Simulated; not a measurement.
In doubt: the elements are of a kind flagged for part-filled d or f shells, though by formal charges that shell is empty here, so the flag may not apply.

Rows from a G0W0 calculation on VAg3O4 (I-42m) (G0W0 on LDA, plane waves, PAW; 6×6×6 mesh, 315 empty bands, screening to 110 eV, hard PAW files), in eV. Spin-orbit coupling is left out.

| row | k | band | start | Σx | Σc at the solution | Vxc |
| --- | --- | --- | --- | --- | --- | --- |
| A | Γ | c1 | 9.826 | -9.079 | -3.764 | -13.493 |
| B | (0.167, -0.333, 0.333) | c1 | 11.405 | -13.508 | -4.975 | -19.527 |
| C | (0.167, -0.333, 0.333) | v1 | 9.416 | -31.602 | 4.624 | -26.648 |
| D | Γ | c2 | 11.473 | -16.231 | -6.277 | -23.901 |
| E | Γ | v1 | 9.198 | -32.506 | 4.859 | -27.234 |
| F | (0.167, -0.333, 0.333) | c2 | 11.858 | -16.772 | -6.138 | -24.238 |

Q: Give the quasiparticle energies and the shift of each level.

The quasiparticle equation reads E = start + Σx + Σc(E) − Vxc.

| row | E (eV) | shift (eV) |
| --- | --- | --- |
| A | 10.475 | +0.650 |
| B | 12.450 | +1.045 |
| C | 9.085 | −0.331 |
| D | 12.867 | +1.393 |
| E | 8.786 | −0.412 |
| F | 13.186 | +1.327 |

The gap over the computed points goes from 0.41 eV to 1.39 eV.

Limits: not at the basis limit; no spin polarisation; d shell near the gap, gap tends to lie low; d states lean on the start; no spin-orbit coupling.

Run time: 5.3 min on 1 × NVIDIA H100 80GB HBM3 (shared by up to 3 runs) with 4 threads of AMD EPYC 7R13 (Zen 3), shared host (G0W0, LDA, VAg3O4, 8 atoms, k-mesh 6×6×6, cutoff 930 eV, 315 empty bands, screening cutoff 110 eV, contour deformation).

[Runs of the session that timed out or met a known fault of the program may be left out.]

[Cells called generated may have been cut or substituted from an entry of the Crystallography Open Database or the Materials Project.]

[Hosts, paths, dates, database ids (printed as entryN), source tags and the programs' standing remarks are cut or masked in the printed files.]
